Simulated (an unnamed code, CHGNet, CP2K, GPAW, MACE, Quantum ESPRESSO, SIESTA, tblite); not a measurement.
**Other levels on void in ZrH (64 atoms)**

The cell holds 64 atoms: 32 Zr and 32 H. Cell: a = 9.728 Å, b = 9.728 Å, c = 9.896 Å, α = 90.0°, β = 90.0°, γ = 90.0°. It derives from ZrH (P4_2/mmc (measured, COD)), repeated 3×3×2. P4_2/mmc (COD entry) ZrH (cell 3.243, 3.243, 4.948, 90, 90, 90), 3 x 3 x 2 conventional cells, the 4 Zr, 4 H nearest the centre removed; not relaxed, displaced by a Gaussian of 0.02 Å. Then every atom was moved at random, 0.03 Å r.m.s. a Cartesian component (hydrogen 0.6 of that). Nearest the centre at fractional (0.547, 0.545, 0.519): H55 at 2.75 Å, H41 at 2.82 Å, Zr62 at 3.01 Å, Zr37 at 3.10 Å, H39 at 3.12 Å, H35 at 3.23 Å, Zr43 at 3.41 Å, Zr34 at 3.50 Å.

Geometry: as built.

The reference, a calculation:

| Property | Result |
| --- | --- |
| method | Kohn-Sham DFT, PBE, PAW, plane waves (unnamed code); cutoff 420 eV, Γ point, fermi-dirac smearing of 0.05 eV; PAW set soft_2 |
| r.m.s. force component | 0.3873 eV/Å |
| longest force | 1.803 eV/Å |
| pressure | -1.421 GPa |
| SCF cycles | 10 |
| time | 12 s on 4 threads of Arm Neoverse V1, shared host |
| CPU time | 42 s |

Runs, in no order:
A. MACE MP-0b3 medium potential: machine-learned interatomic potential MACE MP-0b3 medium, trained on PBE(+U) plane-wave data
B. QE PBE, sssp-1.3.0-efficiency, 45/360 Ry: Kohn-Sham DFT, PBE, SSSP efficiency 1.3.0 pseudopotentials, plane waves
C. SIESTA PBE, DZP, shift 0.01 Ry, mesh 300 Ry: Kohn-Sham DFT, PBE, PseudoDojo 0.4.1 norm-conserving pseudopotentials (converted to PSML), numerical atomic orbitals (DZP), diagonalisation
D. SIESTA PBE, DZP, shift 0.02 Ry, mesh 300 Ry: Kohn-Sham DFT, PBE, PseudoDojo 0.4.1 norm-conserving pseudopotentials (converted to PSML), numerical atomic orbitals (DZP), diagonalisation

**Question.** Rank the runs by how far their forces lie from the reference's, least first.

B, C, D, A.

```csv
run,"Δ force, r.m.s. (meV/Å)",share of r.m.s. force (%)
"B. QE PBE, sssp-1.3.0-efficiency, 45/360 Ry",1.26,0.325
"C. SIESTA PBE, DZP, shift 0.01 Ry, mesh 300 Ry",14.1,3.65
"D. SIESTA PBE, DZP, shift 0.02 Ry, mesh 300 Ry",34.4,8.88
A. MACE MP-0b3 medium potential,182,47.0
```

Machine-learned potentials mimic data converged in k, so the reference's own k-point error enters their differences. The runs have no spin polarisation, so any moments at edges, vacancies or dangling bonds can't form. The electronic-structure runs sample only Γ, in a cell whose shortest periodic width is 10 Å, which is coarse for a cell with partly filled levels.

[Logs are printed without paths, hosts, clocks, repeated set-up lines and the standing remarks that a program may print on its own settings, such as how far it seeks lower states.]

[Hosts, paths, dates, database ids (printed as entryN), source tags and the programs' standing remarks are cut or masked in the printed files.]

[This study's Quantum ESPRESSO runs used version 7.5.]
